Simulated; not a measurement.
# Te_O (0) in a 72-atom cell of BiPO4 (P2_1/m)

How does the lattice of BiPO4 (P2_1/m) respond to Te_O at charge 0, and which states lie at the filling edge? The model is a cell of 72 host atoms with 1 O taken out and 1 Te put in.

Method: plane-wave PAW DFT, PBEsol; relaxation and single points of a defect supercell.

**1. The structure**

The cell holds 72 atoms: 12 Bi, 12 P, 47 O and 1 Te. Its edges and angles: a = 11.875 Å, b = 8.609 Å, c = 9.460 Å, α = 87.0°, β = 94.4°, γ = 85.9°. It derives from BiPO4 (space group P2_1/m). Nearest the centre at fractional (0.638, 0.612, 0.659): Te71 at 0.00 Å, P47 at 1.54 Å, Bi6 at 2.42 Å, O53 at 2.47 Å, O56 at 2.57 Å, O59 at 2.57 Å, Bi42 at 2.68 Å, O57 at 2.87 Å.

The host's dielectric constants go in as inputs: (4.41, 4.08, 4.45) for the electrons alone, principal values (15.83, 29.24, 75.95) with the ions, from a response run on this crystal (DFPT, PBEsol) at that run's own cell.

The cell's shortest repeat is 8.6 Å.

**2. Relaxation, PBEsol**

Each atom starts 0.05 Å or so off its site in a random direction. Forces are taken at one point at (¼, ¼, ¼).

q0.relax/input.yaml

```yaml
crystal:
  lattice:
    - [9.44390694, 7.19842271, -0.04803757]
    - [-4.72195347, 7.19842271, 0.02401879]
    - [-0.85945361, 0.0, 9.42134365]
  atoms:
    - { symbol: Bi, position: [0.29538225, 0.45461775, 0.06678718] }
    - { symbol: Bi, position: [0.62871558, 0.12128442, 0.06678718] }
    - { symbol: Bi, position: [0.96204891, 0.78795109, 0.06678718] }
    - { symbol: Bi, position: [0.03795109, 0.21204891, 0.43321282] }
    - { symbol: Bi, position: [0.37128442, 0.87871558, 0.43321282] }
    - { symbol: Bi, position: [0.70461775, 0.54538225, 0.43321282] }
    - { symbol: P, position: [0.13639872, 0.61360128, 0.32707914] }
    - { symbol: P, position: [0.46973205, 0.28026795, 0.32707914] }
    - { symbol: P, position: [0.80306538, 0.94693462, 0.32707914] }
    - { symbol: P, position: [0.19693462, 0.05306538, 0.17292086] }
    - { symbol: P, position: [0.53026795, 0.71973205, 0.17292086] }
    - { symbol: P, position: [0.86360128, 0.38639872, 0.17292086] }
    - { symbol: O, position: [0.1315654, 0.45024446, 0.40500711] }
    - { symbol: O, position: [0.46489873, 0.11691113, 0.40500711] }
    - { symbol: O, position: [0.79823207, 0.7835778, 0.40500711] }
    - { symbol: O, position: [0.18534699, 0.06465301, 0.33344211] }
    - { symbol: O, position: [0.51868032, 0.73131968, 0.33344211] }
    - { symbol: O, position: [0.85201366, 0.39798634, 0.33344211] }
    - { symbol: O, position: [0.08964118, 0.99216869, 0.09499289] }
    - { symbol: O, position: [0.42297451, 0.65883536, 0.09499289] }
    - { symbol: O, position: [0.75630784, 0.32550202, 0.09499289] }
    - { symbol: O, position: [0.20176793, 0.2164222, 0.09499289] }
    - { symbol: O, position: [0.53510127, 0.88308887, 0.09499289] }
    - { symbol: O, position: [0.8684346, 0.54975554, 0.09499289] }
    - { symbol: O, position: [0.24369216, 0.67449798, 0.40500711] }
    - { symbol: O, position: [0.57702549, 0.34116464, 0.40500711] }
    - { symbol: O, position: [0.91035882, 0.00783131, 0.40500711] }
    - { symbol: O, position: [0.14798634, 0.60201366, 0.16655789] }
    - { symbol: O, position: [0.48131968, 0.26868032, 0.16655789] }
    - { symbol: O, position: [0.81465301, 0.93534699, 0.16655789] }
    - { symbol: O, position: [0.02889477, 0.72110523, 0.34119355] }
    - { symbol: O, position: [0.3622281, 0.3877719, 0.34119355] }
    - { symbol: O, position: [0.69556144, 0.05443856, 0.34119355] }
    - { symbol: O, position: [0.30443856, 0.94556144, 0.15880645] }
    - { symbol: O, position: [0.6377719, 0.6122281, 0.15880645] }
    - { symbol: O, position: [0.97110523, 0.27889477, 0.15880645] }
    - { symbol: Bi, position: [0.29538225, 0.45461775, 0.56678718] }
    - { symbol: Bi, position: [0.62871558, 0.12128442, 0.56678718] }
    - { symbol: Bi, position: [0.96204891, 0.78795109, 0.56678718] }
    - { symbol: Bi, position: [0.03795109, 0.21204891, 0.93321282] }
    - { symbol: Bi, position: [0.37128442, 0.87871558, 0.93321282] }
    - { symbol: Bi, position: [0.70461775, 0.54538225, 0.93321282] }
    - { symbol: P, position: [0.13639872, 0.61360128, 0.82707914] }
    - { symbol: P, position: [0.46973205, 0.28026795, 0.82707914] }
    - { symbol: P, position: [0.80306538, 0.94693462, 0.82707914] }
    - { symbol: P, position: [0.19693462, 0.05306538, 0.67292086] }
    - { symbol: P, position: [0.53026795, 0.71973205, 0.67292086] }
    - { symbol: P, position: [0.86360128, 0.38639872, 0.67292086] }
    - { symbol: O, position: [0.1315654, 0.45024446, 0.90500711] }
    - { symbol: O, position: [0.46489873, 0.11691113, 0.90500711] }
    - { symbol: O, position: [0.79823207, 0.7835778, 0.90500711] }
    - { symbol: O, position: [0.18534699, 0.06465301, 0.83344211] }
    - { symbol: O, position: [0.51868032, 0.73131968, 0.83344211] }
    - { symbol: O, position: [0.85201366, 0.39798634, 0.83344211] }
    - { symbol: O, position: [0.08964118, 0.99216869, 0.59499289] }
    - { symbol: O, position: [0.42297451, 0.65883536, 0.59499289] }
    - { symbol: O, position: [0.75630784, 0.32550202, 0.59499289] }
    - { symbol: O, position: [0.20176793, 0.2164222, 0.59499289] }
    - { symbol: O, position: [0.53510127, 0.88308887, 0.59499289] }
    - { symbol: O, position: [0.8684346, 0.54975554, 0.59499289] }
    - { symbol: O, position: [0.24369216, 0.67449798, 0.90500711] }
    - { symbol: O, position: [0.57702549, 0.34116464, 0.90500711] }
    - { symbol: O, position: [0.91035882, 0.00783131, 0.90500711] }
    - { symbol: O, position: [0.14798634, 0.60201366, 0.66655789] }
    - { symbol: O, position: [0.48131968, 0.26868032, 0.66655789] }
    - { symbol: O, position: [0.81465301, 0.93534699, 0.66655789] }
    - { symbol: O, position: [0.02889477, 0.72110523, 0.84119355] }
    - { symbol: O, position: [0.3622281, 0.3877719, 0.84119355] }
    - { symbol: O, position: [0.69556144, 0.05443856, 0.84119355] }
    - { symbol: O, position: [0.30443856, 0.94556144, 0.65880645] }
    - { symbol: Te, position: [0.6377719, 0.6122281, 0.65880645] }
    - { symbol: O, position: [0.97110523, 0.27889477, 0.65880645] }
  host:
    repeats: [1, 1, 2]
    atoms:
      - { symbol: Bi, position: [0.29538225, 0.45461775, 0.13357436] }
      - { symbol: Bi, position: [0.62871558, 0.12128442, 0.13357436] }
      # ... 34 more atoms of the perfect host
basis:
  ecutwfc: 420
  xc_grid: 2
hamiltonian:
  xc: pbesol
kpoints:
  mp_grid: { grid: [1, 1, 1], shift: [0.25, 0.25, 0.25] }
scf:
  occupations: { method: fixed }
  max_iter: 60
output:
  forces: true
  charged_corrections:
    epsilon: [4.41, 4.08, 4.45]
    static_epsilon: [[43.13, 0.0, -29.93], [0.0, 29.24, 0.0], [-29.93, 0.0, 48.65]]
    defect_position: [0.637772, 0.612228, 0.658806]
relax:
  f_tol: 0.02
  max_steps: 80
  random_displacement: { amplitude: 0.05, seed: 9700 }
checkpoint:
  write: "../q0.relax.run"
  compress: false
  write_wavefunctions: true
  write_every: 100000
```

The run is started by

```sh
$ dft run input.yaml --threads 4 --pin off --max-ram 7536MiB --backend cpu --events-out ev --progress --plain --runs-dir out
```

Numbers of over 12 decimals in the logs are rounded to 6 here.

Output:

```text
[... repeated set-up lines and file paths are left out, and long positions are rounded to six places ...]
Engine: dft, aarch64-unknown-linux-gnu
Pseudopotentials: kind: paw
Pseudopotential: Bi, paw, valence charge 15, recommended cutoff 420 eV (normal), Bi.paw
Pseudopotential: P, paw, valence charge 5, recommended cutoff 420 eV (normal), P.paw
Pseudopotential: O, paw, valence charge 6, recommended cutoff 420 eV (normal), O.paw
Pseudopotential: Te, paw, valence charge 16, recommended cutoff 420 eV (normal), Te.paw
Functional definition: PBEsol
  exchange = pbesol_x
  correlation = pbesol_c
Crystal: 72 atoms, lattice volume = 960.266 Å³
Basis set: ecut = 420 eV, 18785 PW (Γ), exchange–correlation on 160×120×128 points (8 copies of the dense FFT grid, shifted against one another)
Bands: 341, of which v1, the nominal top of the filled ones, is band 269 counted from 1 (268 counted from 0)
Symmetry: 1 space group operations
k-points: 1
Non-local potential: Bi, projectors of the file, l = 0: 2, l = 1: 2, l = 2: 2, l = 3: 2
Non-local potential: P, projectors of the file, l = 0: 2, l = 1: 2, l = 2: 2
Non-local potential: O, projectors of the file, l = 0: 2, l = 1: 2, l = 2: 1
Non-local potential: Te, projectors of the file, l = 0: 2, l = 1: 2, l = 2: 2, l = 3: 2
PAW form: soft (Blöchl's): semilocal exchange-correlation on the pseudo side does not see the compensation charge
PAW frozen core: Bi, regenerated for the run's functional, and the local potential with it (the file was generated under x = pbe(κ = 0.804, μ = 0.219515), c = pbe(β = 0.066725))
PAW frozen core: P, regenerated for the run's functional, and the local potential with it (the file was generated under x = pbe(κ = 0.804, μ = 0.219515), c = pbe(β = 0.066725))
PAW frozen core: O, regenerated for the run's functional, and the local potential with it (the file was generated under x = pbe(κ = 0.804, μ = 0.219515), c = pbe(β = 0.066725))
PAW frozen core: Te, regenerated for the run's functional, and the local potential with it (the file was generated under x = pbe(κ = 0.804, μ = 0.219515), c = pbe(β = 0.066725))
PAW one-centre angular grid: Bi, 590 points (default); XC on 64 Gauss nodes
PAW one-centre angular grid: P, 110 points (default); XC on 64 Gauss nodes
PAW one-centre angular grid: O, 110 points (default); XC on 64 Gauss nodes
PAW one-centre angular grid: Te, 590 points (default); XC on 64 Gauss nodes
Initial density: superposition of atomic densities (neutral atoms: chi_scale 0, normalization atom), corrected by the library's trained network
Initial wavefunctions: pseudopotential atomic-orbital guess
Functional: x = pbesol(κ = 0.804, μ = 0.123457), c = pbesol(β = 0.046)
SCF iter   1: F=—  HF=-189037.970206 eV  |F-HF|=—  |Δ(HF+E_count)|=         —  Δρ=1.41e-2  dr2=1.55e0  ethr=1.77e-3  ⟨swp⟩=6.0  Hψ=1324  notcnv=0  defer=67
preconditioner: auto → Resta (q_TF=auto, 2.477 Å⁻¹)  ε∞=3.4  [insulator: Δε(μ)=3.402 eV  Ē_g=17.830 eV  n_scr=246 (ndim 8)  ℏωp=27.5 eV  f_vac=0.080  ε∞_Penn≈3.4]
SCF iter   2: F=—  HF=-189037.555330 eV  |F-HF|=—  |Δ(HF+E_count)|=   4.15e-1  Δρ=3.02e-3  dr2=5.62e-2  ethr=2.88e-4  ⟨swp⟩=3.0  Hψ=516  notcnv=0  defer=67
SCF iter   3: F=—  HF=-189037.549178 eV  |F-HF|=—  |Δ(HF+E_count)|=   6.15e-3  Δρ=1.35e-3  dr2=1.49e-2  ethr=1.05e-5  ⟨swp⟩=3.0  Hψ=636  notcnv=0  defer=70
SCF iter   4: F=—  HF=-189037.550503 eV  |F-HF|=—  |Δ(HF+E_count)|=   1.32e-3  Δρ=7.14e-4  dr2=4.17e-3  ethr=2.77e-6  ⟨swp⟩=3.0  Hψ=553  notcnv=0  defer=70
SCF iter   5: F=—  HF=-189037.550266 eV  |F-HF|=—  |Δ(HF+E_count)|=   2.37e-4  Δρ=1.90e-4  dr2=3.13e-4  ethr=7.75e-7  ⟨swp⟩=3.0  Hψ=611  notcnv=0  defer=70
SCF iter   6: F=—  HF=-189037.550295 eV  |F-HF|=—  |Δ(HF+E_count)|=   2.87e-5  Δρ=5.61e-5  dr2=3.44e-5  ethr=5.82e-8  ⟨swp⟩=3.0  Hψ=634  notcnv=0  defer=70
SCF iter   7: F=-189037.550314 eV  HF=-189037.550315 eV  |F-HF|=1.46e-7  |Δ(HF+E_count)|=   1.99e-5  Δρ=2.32e-5  dr2=5.26e-6  ethr=1.86e-9  ⟨swp⟩=6.0  Hψ=1186  notcnv=0
SCF 1 converged in 7 iterations: F = -189037.550314 eV  dr2 = 5.26e-6
  greatest PAW one-centre occupation: 1.009 electrons in one spin orbital (limit 2), on the Te atom at site 70 (counted from 0), in its partial waves of l = 2
relax step   1: F+E_penalty+E_count = -189037.55031436 eV  Δ(F+E_penalty+E_count) = +0.000e0 eV  max|allowed force component| = 8.843e1 eV/Å  Δτ_max = 0.0000 Å  (7 SCF iters, dr2 threshold 1.00e-5 eV, accepted)
[... the SCF cycles and remarks between the steps are left out from here to the last step ...]
relax step   2: F+E_penalty+E_count = -189055.55189067 eV  Δ(F+E_penalty+E_count) = -1.800e1 eV  max|allowed force component| = 2.032e1 eV/Å  Δτ_max = 0.1991 Å  (6 SCF iters, dr2 threshold 1.00e-4 eV, accepted)
relax step   3: F+E_penalty+E_count = -189060.59310317 eV  Δ(F+E_penalty+E_count) = -5.041e0 eV  max|allowed force component| = 6.541e0 eV/Å  Δτ_max = 0.1950 Å  (6 SCF iters, dr2 threshold 1.00e-4 eV, accepted)
relax step   4: F+E_penalty+E_count = -189062.95733022 eV  Δ(F+E_penalty+E_count) = -2.364e0 eV  max|allowed force component| = 2.171e0 eV/Å  Δτ_max = 0.1983 Å  (7 SCF iters, dr2 threshold 1.00e-4 eV, accepted)
relax step   5: F+E_penalty+E_count = -189063.38377168 eV  Δ(F+E_penalty+E_count) = -4.264e-1 eV  max|allowed force component| = 8.087e-1 eV/Å  Δτ_max = 0.1425 Å  (6 SCF iters, dr2 threshold 1.00e-4 eV, accepted)
relax step   6: F+E_penalty+E_count = -189063.51929511 eV  Δ(F+E_penalty+E_count) = -1.355e-1 eV  max|allowed force component| = 3.734e-1 eV/Å  Δτ_max = 0.2000 Å  (5 SCF iters, dr2 threshold 7.20e-5 eV, accepted)
relax step   7: F+E_penalty+E_count = -189063.61431145 eV  Δ(F+E_penalty+E_count) = -9.502e-2 eV  max|allowed force component| = 2.781e-1 eV/Å  Δτ_max = 0.1961 Å  (7 SCF iters, dr2 threshold 1.93e-5 eV, accepted)
relax step   8: F+E_penalty+E_count = -189063.68833325 eV  Δ(F+E_penalty+E_count) = -7.402e-2 eV  max|allowed force component| = 3.890e-1 eV/Å  Δτ_max = 0.2000 Å  (7 SCF iters, dr2 threshold 1.65e-5 eV, accepted)
relax step   9: F+E_penalty+E_count = -189063.72127384 eV  Δ(F+E_penalty+E_count) = -3.294e-2 eV  max|allowed force component| = 3.010e-1 eV/Å  Δτ_max = 0.0494 Å  (5 SCF iters, dr2 threshold 8.40e-5 eV, accepted)
relax step  10: F+E_penalty+E_count = -189063.73038736 eV  Δ(F+E_penalty+E_count) = -9.114e-3 eV  max|allowed force component| = 1.274e-1 eV/Å  Δτ_max = 0.2000 Å  (6 SCF iters, dr2 threshold 5.42e-5 eV, accepted)
relax step  11: F+E_penalty+E_count = -189063.72778107 eV  Δ(F+E_penalty+E_count) = +2.606e-3 eV  max|allowed force component| = 1.824e-1 eV/Å  Δτ_max = 0.1098 Å  (7 SCF iters, dr2 threshold 2.90e-6 eV, rejected (line search))
relax step  12: F+E_penalty+E_count = -189063.74398741 eV  Δ(F+E_penalty+E_count) = -1.360e-2 eV  max|allowed force component| = 6.791e-2 eV/Å  Δτ_max = 0.0549 Å  (8 SCF iters, accepted)
relax step  13: F+E_penalty+E_count = -189063.74564964 eV  Δ(F+E_penalty+E_count) = -1.662e-3 eV  max|allowed force component| = 3.233e-2 eV/Å  Δτ_max = 0.0158 Å  (6 SCF iters, dr2 threshold 8.26e-7 eV, accepted)
relax step  14: F+E_penalty+E_count = -189063.74613796 eV  Δ(F+E_penalty+E_count) = -4.883e-4 eV  max|allowed force component| = 2.278e-2 eV/Å  Δτ_max = 0.0060 Å  (7 SCF iters, accepted)
relax step  15: F+E_penalty+E_count = -189063.74625101 eV  Δ(F+E_penalty+E_count) = -1.131e-4 eV  max|allowed force component| = 3.660e-2 eV/Å  Δτ_max = 0.0114 Å  (7 SCF iters, accepted)
relax step  16: F+E_penalty+E_count = -189063.74662919 eV  Δ(F+E_penalty+E_count) = -3.782e-4 eV  max|allowed force component| = 1.354e-2 eV/Å  Δτ_max = 0.0040 Å  (5 SCF iters, dr2 threshold 6.65e-7 eV, accepted)
iter 1 solved again at ethr=3.32e-11 eV; its pass at ethr=3.10e-3 eV (dr2=1.79e-7 eV) is discarded
SCF iter   1: F=—  HF=-189063.746448 eV  |F-HF|=—  |Δ(HF+E_count)|=         —  Δρ=4.62e-6  dr2=1.79e-7  ethr=3.32e-11  ⟨swp⟩=1.0  Hψ=808  notcnv=0  defer=68
SCF iter   2: F=—  HF=-189063.746629 eV  |F-HF|=—  |Δ(HF+E_count)|=   1.81e-4  Δρ=2.53e-6  dr2=6.51e-8  ethr=1.86e-11  ⟨swp⟩=3.0  Hψ=1279  notcnv=0
SCF iter   3: F=-189063.746629 eV  HF=-189063.746629 eV  |F-HF|=5.91e-9  |Δ(HF+E_count)|=   3.30e-8  Δρ=1.42e-6  dr2=2.17e-8  ethr=1.21e-11  ⟨swp⟩=2.0  Hψ=1007  notcnv=0
SCF 17 converged in 3 iterations: F = -189063.746629 eV  dr2 = 2.17e-8
relax step  17: F+E_penalty+E_count = -189063.74662923 eV  Δ(F+E_penalty+E_count) = -3.722e-8 eV  max|allowed force component| = 1.354e-2 eV/Å  Δτ_max = 0.0000 Å  (3 SCF iters, accepted)
NSCF: frozen V_eff on 1 k-points
the band table was solved once a step of the walk had ended and its energy, with any forces and stress, was formed, with the checks that follow a solve (1555 applications of the Hamiltonian). They found nothing against the state; [...]
SCF converged after 3 iterations
Free energy (F): -189063.746629 eV
Harris-Foulkes:  -189063.746629 eV  (|F-HF|=5.91e-9)
Internal energy: -189063.746629 eV  (E = F + TS)
E sigma→0 (E₀):  -189063.746629 eV
Fermi energy:    8.045194 eV
--- Per-component energies (eV) ---
  E_band       = -2077.745142
  E_kinetic    = 13051.805076
  E_local      = -37985.403616  (includes V_loc(G=0)·N_el)
  E_nonlocal   = 9141.448912
  E_hartree    = 13178.337434
  E_xc         = -6141.000378
  E_vxc        = -7026.968709  (∫ρ·V_xc dr)
  E_paw        = -144516.180149  (= ΣΔE_a)
  E_vpaw       = -5615.410852  (= ΣTr[D̂ρ^β])
  E_aug_tail   = 0.109952  (compensation charges beyond the density's cutoff)
  E_ewald      = -35796.527386
  E_core_change = 3.663526  (= ΣΔE_core)
  E_smearing   = -0.000000  (= −TS)
  E_closure    = -0.000000  (closes the sum)
  Σ components = -189063.746629   (vs F -189063.746629, Δ=0.00e0)
--- Forces (eV/Å), atoms counted from 1 ---
  atom   1  Bi    -0.00041758    -0.00102922     0.00162724
  atom   2  Bi    -0.00004818    -0.00003710    -0.00081237
  [... 3 atoms left out ...]
  atom   6  Bi    -0.00025118    -0.00058377     0.00313489
  [... 35 atoms left out ...]
  atom  42  Bi    -0.00229311    -0.00100016    -0.00052989
  [... 4 atoms left out ...]
  atom  47  P      0.00218784     0.00527474     0.00445438
  atom  48  P      0.00072643    -0.01353792     0.01232835
  [... 4 atoms left out ...]
  atom  53  O     -0.00308850     0.00071386    -0.00270164
  [... 2 atoms left out ...]
  atom  56  O     -0.00589638    -0.00602559    -0.00648954
  atom  57  O      0.00182640     0.00462015    -0.00009965
  [... 1 atom left out ...]
  atom  59  O     -0.00086952    -0.00174658     0.00024419
  atom  60  O     -0.00357228     0.00758254    -0.00196935
  [... 10 atoms left out ...]
  atom  71  Te     0.00079741     0.00105294     0.00158125
  [... 1 atom left out ...]
  max |Σ_I F_I| component: 4.06e-5 eV/Å
--- Band table (eV) ---
  k-point 0: bands = ["-27.4142", "-27.3756", "-27.2972", "-27.1907", [... 333 left out ...] "17.1002", "17.1199", "17.1705", "17.2173"]
--- Relaxed structure (17 steps of the walk, 16 accepted, 0 SCFs on fresh bases) ---
  F+E_penalty+E_count = -189063.74662923 eV   max|allowed force component| = 1.354e-2 eV/Å
  atoms:
    - { symbol: Bi, position: [0.297628, 0.455771, 0.063590] }
    - { symbol: Bi, position: [0.629614, 0.111774, 0.064823] }
    [... 3 atoms left out ...]
    - { symbol: Bi, position: [0.708071, 0.519235, 0.392396] }
    [... 35 atoms left out ...]
    - { symbol: Bi, position: [0.709051, 0.534765, 0.941607] }
    [... 4 atoms left out ...]
    - { symbol: P, position: [0.498233, 0.752064, 0.684737] }
    - { symbol: P, position: [0.863855, 0.373356, 0.670829] }
    [... 4 atoms left out ...]
    - { symbol: O, position: [0.489551, 0.738586, 0.845631] }
    [... 2 atoms left out ...]
    - { symbol: O, position: [0.407951, 0.668061, 0.597988] }
    - { symbol: O, position: [0.761223, 0.311237, 0.584015] }
    [... 1 atom left out ...]
    - { symbol: O, position: [0.492322, 0.921836, 0.617875] }
    - { symbol: O, position: [0.883319, 0.530925, 0.594315] }
    [... 10 atoms left out ...]
    - { symbol: Te, position: [0.684808, 0.671392, 0.650231] }
    [... 1 atom left out ...]
```

It took 4.1 min on 4 threads of Arm Neoverse V2, shared host; peak memory 1.9 GiB; 16 min of CPU time.

Step by step:

```csv
step,energy less that of the first step (eV),largest force component (eV/Å)
1,0.0000,88.4257
2,-18.0016,20.3177
3,-23.0428,6.5405
4,-25.4070,2.1710
5,-25.8335,0.8087
6,-25.9690,0.3734
7,-26.0640,0.2781
8,-26.1380,0.3890
9,-26.1710,0.3010
10,-26.1801,0.1273
11,-26.1775,0.1824
12,-26.1937,0.0679
13,-26.1953,0.0323
14,-26.1958,0.0228
15,-26.1959,0.0366
16,-26.1963,0.0135
17,-26.1963,0.0135
```

Relaxation step 11 was tried and not accepted.

The atoms that moved most (Å, from the sites as typed, ahead of the random displacement, the mean shift of all atoms taken out):

```csv
atom,dx,dy,dz,length
Te71,0.173,0.764,-0.076,0.787
O59,-0.606,-0.029,0.224,0.647
P47,-0.465,0.002,0.120,0.480
Bi6,0.192,-0.164,-0.379,0.455
O53,-0.320,-0.158,0.122,0.377
O18,0.228,0.153,0.023,0.275
O66,0.130,0.234,0.030,0.270
O70,-0.091,-0.213,0.132,0.266
```

The largest force component ends at 0.0135 eV/Å, within the tolerance of 0.02 eV/Å. The energy fell by 26.20 eV, counted from the randomly displaced start.

Neighbours of Te71 at the end:

| atom | distance (Å) |
| --- | --- |
| P47 | 2.327 |
| O60 | 2.675 |
| Bi6 | 2.851 |
| Bi42 | 2.925 |
| O51 | 2.993 |
| O59 | 3.016 |
| O15 | 3.027 |
| O66 | 3.076 |
| O53 | 3.115 |

(Part 1 of 2 ends here.)

[Logs are printed without paths, hosts, clocks, repeated set-up lines and the standing remarks that a program may print on its own settings, such as how far it seeks lower states.]

[Hosts, paths, dates, database ids (printed as entryN), source tags and the programs' standing remarks are cut or masked in the printed files.]

[A defect's name tells the site on which it was built; relaxed atoms can leave that site.]

[For some hosts the program warned that the k-mesh of the response run may be too coarse for force constants and the static dielectric constant; such warnings are not shown here.]
